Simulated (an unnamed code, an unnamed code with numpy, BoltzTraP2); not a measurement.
# ZnSe (Stilleite): band edges, effective masses and transport

Wanted: the gap, valleys, effective masses and constant-relaxation-time transport of ZnSe (Stilleite).

Main program and level: unnamed code; DFT LDA, scalar-relativistic, plane waves, PAW.

This is a report of a sequence of runs, with most program output left out.

### Step 1. The structure

The structure is cubic, space group F-43m (No. 216). Conventional cell: a = 5.668 Å, b = 5.668 Å, c = 5.668 Å, α = 90.00°, β = 90.00°, γ = 90.00°. Nearest to Zn lie 4 Se at 2.45 Å. Nearest to Se lie 4 Zn at 2.45 Å. Farther neighbours and most contacts between anions are not listed.

### Step 2. A first look on a coarse mesh

A cheap first run: it tells metal from semiconductor and sets the mesh and the occupations of what follows.

input.yaml

```yaml
crystal:
  lattice:
    - [0.0, 2.8338, 2.8338]
    - [2.8338, 0.0, 2.8338]
    - [2.8338, 2.8338, 0.0]
  atoms:
    - { symbol: Zn, position: [0.0, 0.0, 0.0] }
    - { symbol: Se, position: [0.75, 0.75, 0.75] }
kpoints:
  mp_grid: { grid: [6, 6, 6] }
hamiltonian:
  xc: lda
scf:
  occupations: { method: gaussian, width: 0.05 }
output:
  forces: true
  stress: true
  eigenvalues: true
```

Launch:

```console
$ dft run input.yaml --threads 4 --pin off --max-ram 9216MiB --backend cpu --events-out ev --progress --plain --runs-dir out
```

It took 0.44 s on 4 threads of Arm Neoverse V2, shared host; peak memory 0.3 GiB.

Numbers from this step:

```yaml
free_energy: -8630.8177 eV
pressure: -3.373 GPa
energy_per_atom: -4315.4089 eV
volume_per_atom: 22.76 Å³
vbm_k: 0, 0, 0
cbm_k: 0, 0, 0
gap_on_the_ground_state_mesh: 1.029 eV
direct_gap_on_the_ground_state_mesh: 1.029 eV
```

The cell starts stretched (-3.4 GPa), and the mesh shows a gap of 1.03 eV.

### Step 3. The cell as tabulated

The cell keeps its given size, so that the results do not carry the functional's error in volume. Symmetry or small forces leave the ions in place.

input.yaml, the sections that differ from step 2:

```yaml
kpoints:
  mp_grid: { grid: [8, 8, 8] }
scf:
  occupations: { method: gaussian, width: 0.02 }
output:
  forces: true
  stress: true
  eigenvalues: true
  populations: true
# crystal, hamiltonian: as in step 2
```

Run time: 0.75 s. Hardware: 4 threads; peak memory 0.34 GiB.

Numbers from this step:

| Quantity | Value |
| --- | --- |
| free energy | -8630.8239 eV |
| pressure | -3.395 GPa |
| energy per atom | -4315.4119 eV |
| gap on the ground-state mesh | 1.032 eV |
| direct gap on the ground-state mesh | 1.032 eV |

The value for the gap on the ground-state mesh stays at 1.03 eV, as in step 2 (changed since: k-mesh 8×8×8 and smearing width 0.02 eV).

### Step 4. Band mesh and path

A mesh of 20×20×20 points at fixed density shows where the extrema lie and feeds the interpolation.

input.yaml, the sections that differ from step 3:

```yaml
kpoints:
  mp_grid: { grid: [8, 8, 8] }
  band_path:
    path:
      - [[0.0, 0.0, 0.0], [-0.5, -0.5, 0.0], [-0.375, -0.375, 0.25]]
      - [[-0.375, 0.0, 0.375], [0.0, 0.0, 0.0], [0.0, 0.0, 0.5], [-0.5, -0.25, 0.25], [-0.5, -0.5, 0.0]]
    npoints: 8
scf:
  occupations: { method: gaussian, width: 0.01 }
  n_extra_bands: 8
output:
  eigenvalues: true
  boltztrap: { nscf_kmesh: [20, 20, 20] }
checkpoint:
  read: start.run
  write: ck
  compress: false
  write_wavefunctions: false
  write_every: 100000
# crystal, hamiltonian: as in step 3
```

Run time: 4.2 s. Hardware: 4 threads; peak memory 0.38 GiB.

The electronic bands at the labelled points (eV, zero at the Fermi level of the run; v1 is the highest filled band, c1 the lowest empty one):

```csv
point,v3,v2,v1,c1,c2,c3,c4
Γ,-0.52,-0.52,-0.52,0.52,5.20,5.20,5.20
halfway,-3.47,-1.78,-1.78,3.28,3.33,7.41,7.41
X,-5.34,-2.72,-2.72,2.30,2.81,9.98,10.57
halfway,-5.32,-3.11,-2.61,2.58,3.41,9.26,9.86
U,-5.30,-3.64,-2.32,2.92,4.96,8.36,8.65
jump to K,-5.30,-3.64,-2.32,2.92,4.96,8.36,8.65
halfway,-3.92,-2.28,-1.01,3.11,5.29,6.01,6.08
Γ,-0.52,-0.52,-0.52,0.52,5.20,5.20,5.20
halfway,-3.63,-1.00,-1.00,2.04,5.83,5.83,5.88
L,-5.80,-1.39,-1.39,1.84,5.78,5.78,7.83
halfway,-5.47,-2.96,-1.99,3.57,4.89,6.78,8.01
W,-5.26,-3.31,-3.21,4.83,4.93,6.29,7.05
halfway,-5.31,-3.03,-2.98,3.20,3.65,8.55,8.62
X,-5.34,-2.72,-2.72,2.30,2.81,9.98,10.57
```

On this path the gap is direct, 1.03 eV, with the valence top at Γ and the conduction bottom at Γ.

### Step 5. Curvature at the band edges

Central differences along 13 directions give the curvature at each extremum. Two step lengths are used, which the caption names.

input.yaml, the sections that differ from step 4:

```yaml
kpoints:
  mp_grid: { grid: [8, 8, 8] }
output:
  eigenvalues: true
  eigenstates:
    kpoints:
      - [0.0, 0.0, 0.0]
      - [0.0, 0.003608106, 0.003608106]
      - [0.003608106, 0.0, 0.003608106]
      - [0.003608106, 0.003608106, 0.0]
      - [0.002551316, 0.002551316, 0.005102633]
      - [-0.002551316, 0.002551316, 0.0]
      - [0.002551316, 0.005102633, 0.002551316]
      - [-0.002551316, 0.0, 0.002551316]
      [... 98 more points cut here ...]
# crystal, hamiltonian, scf, checkpoint: as in step 4
```

Elapsed: 2 s, on 4 threads; peak memory 0.33 GiB; 7.2 s of CPU time.

This step gave:

```yaml
gap: 1.032 eV
least_direct_gap_at_the_extrema: 1.032 eV
```

Principal masses from central differences at 0.008 and 0.03 1/Å; none where several bands meet, where no mass tensor could be fitted or where the gap at the point is too small for a parabola. Band extrema:

| band | point | k1 | k2 | k3 | valleys in the zone | degeneracy | E - E_VBM (eV) | direct gap there (eV) | m1 (m_e) | m2 (m_e) | m3 (m_e) | DOS mass of one valley (m_e) | conductivity mass (m_e) | non-parabolicity (1/eV) |
| --- | --- | --- | --- | --- | --- | --- | --- | --- | --- | --- | --- | --- | --- | --- |
| conduction | Γ | 0 | 0 | 0 | 1 | 1 | 1.032 | 1.032 | 0.0785 | 0.0785 | 0.0785 | 0.0785 | 0.0785 | 0.98 |
| valence | Γ | 0 | 0 | 0 | 1 | 3 | 0 | 1.032 | - | - | - | - | - | - |

Cartesian directions of the cell. Directional masses, by row:

```csv
band,point,branch from the edge,offset from the edge (eV),m along 100 (m_e),m along 010 (m_e),m along 001 (m_e),m along 110 (m_e),m along 101 (m_e),m along 011 (m_e),m along 111 (m_e)
conduction,Γ,1,0,0.0785,0.0785,0.0785,0.0785,0.0785,0.0785,0.0785
valence,Γ,1,0,0.592,0.592,0.592,3.24,3.24,3.24,1.3
valence,Γ,2,0,0.592,0.592,0.592,0.592,0.592,0.592,1.3
valence,Γ,3,0,0.0818,0.0818,0.0818,0.0736,0.0736,0.0736,0.0712
```

The band alignment (eV, zero at the valence-band maximum):

```
              energy (eV)
conduction Γ         1.03
   valence Γ         0.00
   valence Γ         0.00
   valence Γ         0.00
```

The refined gap is 1.032 eV, within a few meV of the value on the ground-state mesh. The valence top is threefold here, which spin–orbit coupling would split.

### Step 6. Boltzmann transport at constant relaxation time

The bands are interpolated by star functions and summed on a fine mesh. With rigid bands and one relaxation time τ, the Seebeck coefficient is free of τ and the conductivities scale with it.

This step: DFT LDA, scalar-relativistic, plane waves, PAW (unnamed code with numpy post-processing).

Numbers from this step:

```
hole density-of-states mass at 300 K     : 1.84 m_e, all valleys
electron density-of-states mass at 300 K : 0.0858 m_e, all valleys; rough where light
gap used                                 : 1.032 eV
```

Rigid bands, constant relaxation time; rows that the mesh does not resolve are left out; x, y and z agree. Transport, by row:

```
T (K)  doping (cm^-3, + holes)  mu - E_VBM (eV)  S x (uV/K)  sigma/tau x (1/(Ω m s))  kappa_e/tau x (W/(m K s))  S² sigma/tau x (W/(m K² s))  R_H, B along z (cm³/C)  Lorenz number (1e-8 V²/K²)  conductivity mass (m_e)  minority/majority carriers  mean S with tau ~ 1/DOS (uV/K)
  300                 -3.00e20             1.99         -12                  3.06e19                    2.23e14                       4.40e9                 -0.0197                        2.43                    0.276                    7.80e-35                             2.9
  300                 -1.00e20            1.628         -19                  1.48e19                    1.08e14                       5.33e9                 -0.0618                        2.43                     0.19                    2.80e-28                            -1.9
  300                 -3.00e19            1.358       -31.1                  6.23e18                    4.46e13                       6.01e9                  -0.208                        2.38                    0.136                    3.20e-23                           -10.5
  300                  1.00e17           0.1666       785.5                  4.42e15                    2.35e10                       2.72e9                      72                        1.78                    0.638                    1.80e-14                           735.2
  300                  1.00e18           0.1069       587.2                  4.42e16                    2.35e11                      1.52e10                    7.19                        1.78                    0.638                    1.80e-16                             537
  300                  3.00e18           0.0783       492.6                  1.33e17                    7.07e11                      3.22e10                    2.39                        1.78                    0.638                    2.00e-17                             443
  300                  1.00e19           0.0462       389.4                  4.43e17                    2.36e12                      6.72e10                   0.714                        1.78                    0.636                    1.80e-18                           341.2
  300                  3.00e19           0.0152       296.2                  1.34e18                    7.16e12                      1.17e11                   0.234                        1.79                    0.632                    1.80e-19                           251.6
  300                  1.00e20          -0.0246       196.8                  4.51e18                    2.48e13                      1.75e11                  0.0676                        1.83                    0.624                    1.10e-20                           161.1
  300                  3.00e20          -0.0768       114.8                  1.35e19                    8.21e13                      1.78e11                  0.0214                        2.03                    0.626                    5.00e-22                            86.3
  300                  1.00e21          -0.1819        56.4                  4.24e19                    2.93e14                      1.35e11                 0.00593                        2.31                    0.665                    2.60e-24                              35
  600                 -3.00e20            1.983       -23.8                  3.04e19                    4.44e14                      1.73e10                 -0.0198                        2.44                    0.278                    1.40e-17                             6.6
  600                 -1.00e20             1.62       -36.5                  1.47e19                    2.11e14                      1.95e10                 -0.0623                         2.4                    0.192                    4.70e-14                              -3
  600                 -3.00e19            1.347       -64.1                  6.06e18                    8.26e13                      2.49e10                   -0.21                        2.27                     0.14                    3.00e-11                           -19.4
  600                 -1.00e19             1.19      -111.8                  2.42e18                    3.04e13                      3.02e10                  -0.633                         2.1                    0.116                     1.90e-9                           -46.9
  600                 -3.00e18            1.079      -189.1                  7.99e17                    9.29e12                      2.86e10                   -2.11                        1.94                    0.106                     5.50e-8                          -125.7
  600                 -1.00e18            1.006      -274.3                  2.75e17                    3.08e12                      2.07e10                   -6.35                        1.87                    0.102                     6.70e-7                          -212.4
  600                 -1.00e17           0.8795      -468.1                  2.80e16                    3.08e11                       6.13e9                   -63.5                        1.84                    0.101                     7.80e-5                          -406.9
  600                  1.00e17           0.3902       866.4                  4.40e15                    5.28e10                       3.30e9                    64.4                           2                    0.641                     7.90e-5                           712.3
  600                  1.00e18           0.2711         669                  4.40e16                    4.67e11                      1.97e10                    6.47                        1.77                    0.641                     7.90e-7                           623.8
  600                  3.00e18           0.2141       574.4                  1.32e17                    1.40e12                      4.35e10                    2.16                        1.77                    0.641                     8.70e-8                           530.3
  600                  1.00e19           0.1512       470.9                  4.40e17                    4.67e12                      9.74e10                   0.646                        1.77                    0.641                     7.80e-9                             427
  600                  3.00e19           0.0926       376.8                  1.32e18                    1.41e13                      1.87e11                   0.214                        1.78                    0.641                    8.30e-10                           333.5
  600                  1.00e20           0.0241       275.1                  4.38e18                    4.78e13                      3.32e11                  0.0636                        1.82                    0.643                    6.60e-11                           233.4
  600                  3.00e20          -0.0503       186.8                  1.30e19                    1.49e14                      4.55e11                  0.0206                        1.91                    0.649                    5.30e-12                           147.7
  600                  1.00e21          -0.1701       105.7                  4.17e19                    5.30e14                      4.66e11                 0.00579                        2.12                    0.676                    1.60e-13                            71.9
  900                 -1.00e20            1.607       -55.1                  1.44e19                    3.04e14                      4.36e10                  -0.063                        2.34                    0.196                     3.60e-9                            -6.8
  900                 -3.00e19            1.329       -94.9                  5.81e18                    1.13e14                      5.23e10                  -0.213                        2.16                    0.146                     4.30e-7                           -33.5
  900                 -1.00e19             1.16      -155.5                  2.26e18                    4.06e13                      5.47e10                  -0.642                        1.99                    0.125                     1.10e-5                           -82.1
  900                 -3.00e18             1.03      -242.4                  7.32e17                    1.25e13                      4.30e10                   -2.14                        1.89                    0.116                     2.00e-4                          -169.1
  900                 -1.00e18           0.9331      -330.9                  2.51e17                    4.36e12                      2.74e10                   -6.42                        1.93                    0.113                      0.0021                          -258.8
  900                 -1.00e17           0.7626      -470.7                  3.10e16                    2.29e12                       6.86e9                   -50.9                        8.21                        -                        0.16                          -440.4
  900                  1.00e17            0.621       132.5                  9.99e15                    5.72e12                       1.76e8                   -66.7                        63.6                        -                        0.16                            -585
  900                  1.00e18           0.4559       699.3                  4.33e16                    1.99e12                      2.12e10                    5.42                        5.09                    0.652                      0.0023                          -149.4
  900                  3.00e18           0.3707       623.6                  1.28e17                    2.52e12                      4.99e10                    2.01                        2.18                     0.66                     2.60e-4                           400.4
  900                  1.00e19           0.2769       522.2                  4.26e17                    7.07e12                      1.16e11                   0.609                        1.84                    0.661                     2.30e-5                           458.1
  900                  3.00e19           0.1902       428.1                  1.28e18                    2.09e13                      2.34e11                   0.203                        1.82                    0.661                     2.50e-6                           379.7
  900                  1.00e20           0.0918       325.8                  4.25e18                    7.01e13                      4.51e11                  0.0604                        1.83                    0.663                     2.10e-7                           279.7
  900                  3.00e20          -0.0077       235.3                  1.26e19                    2.15e14                      6.99e11                  0.0198                        1.89                    0.669                     1.90e-8                           190.5
  900                  1.00e21          -0.1486       145.8                  4.08e19                    7.46e14                      8.68e11                 0.00562                        2.03                     0.69                    9.50e-10                           104.1
```

Mean of the diagonal. The Seebeck coefficient by p-type doping:

| p-type doping (cm^-3) | 300 K (μV/K) | 600 K (μV/K) | 900 K (μV/K) |
| --- | --- | --- | --- |
| 1.0e17 | 786 | 866 | 132 |
| 1.0e18 | 587 | 669 | 699 |
| 3.0e18 | 493 | 574 | 624 |
| 1.0e19 | 389 | 471 | 522 |
| 3.0e19 | 296 | 377 | 428 |
| 1.0e20 | 197 | 275 | 326 |
| 3.0e20 | 115 | 187 | 235 |
| 1.0e21 | 56.4 | 106 | 146 |

The density of states by energy, zero at the valence-band maximum; read off at these points:

```
energy (eV)  density of states (states/eV/cell)
      -1.50                                1.71
      -1.48                                1.81
      -1.40                                1.74
      -1.30                                1.73
      -1.20                                1.73
      -1.10                                1.70
      -1.00                                1.71
      -0.90                                1.73
      -0.88                                1.77
      -0.80                                1.29
      -0.70                                1.03
      -0.60                               0.859
      -0.50                               0.725
      -0.40                                0.62
      -0.30                               0.499
      -0.20                               0.402
      -0.10                               0.252
       0.00                               0.024
       0.10                                   0
       0.20                                   0
       0.30                                   0
       0.40                                   0
       0.50                                   0
       0.60                                   0
       0.70                                   0
       0.80                                   0
       0.90                                   0
       1.00                                   0
       1.10                               0.003
       1.20                             0.00200
       1.30                                0.01
       1.40                             0.00600
       1.50                               0.011
       1.60                               0.018
       1.70                              0.0190
       1.80                               0.021
       1.90                              0.0220
       2.00                               0.041
       2.10                               0.039
       2.20                                0.06
       2.30                              0.0710
       2.40                               0.195
       2.50                               0.279
```

The hot, lightly doped rows show conduction by both carriers. Its onset is set by the gap, which a semilocal level does not get right.

Settings: bands on 20×20×20 points, 1607 star functions (5 a point), sums on 120×120×120; no shift of the gap.

The thermal density-of-states mass of electrons, 0.086 mₑ, agrees with 0.079 mₑ from the curvature and the valley count.

(Continued in part 2 of 2.)

[Launcher and loader lines and one remark on files are left out of these logs.]

[Logs are printed without paths, hosts, clocks, repeated set-up lines and the standing remarks that a program may print on its own settings, such as how far it seeks lower states.]

[Hosts, paths, dates, database ids (printed as entryN), source tags and the programs' standing remarks are cut or masked in the printed files.]
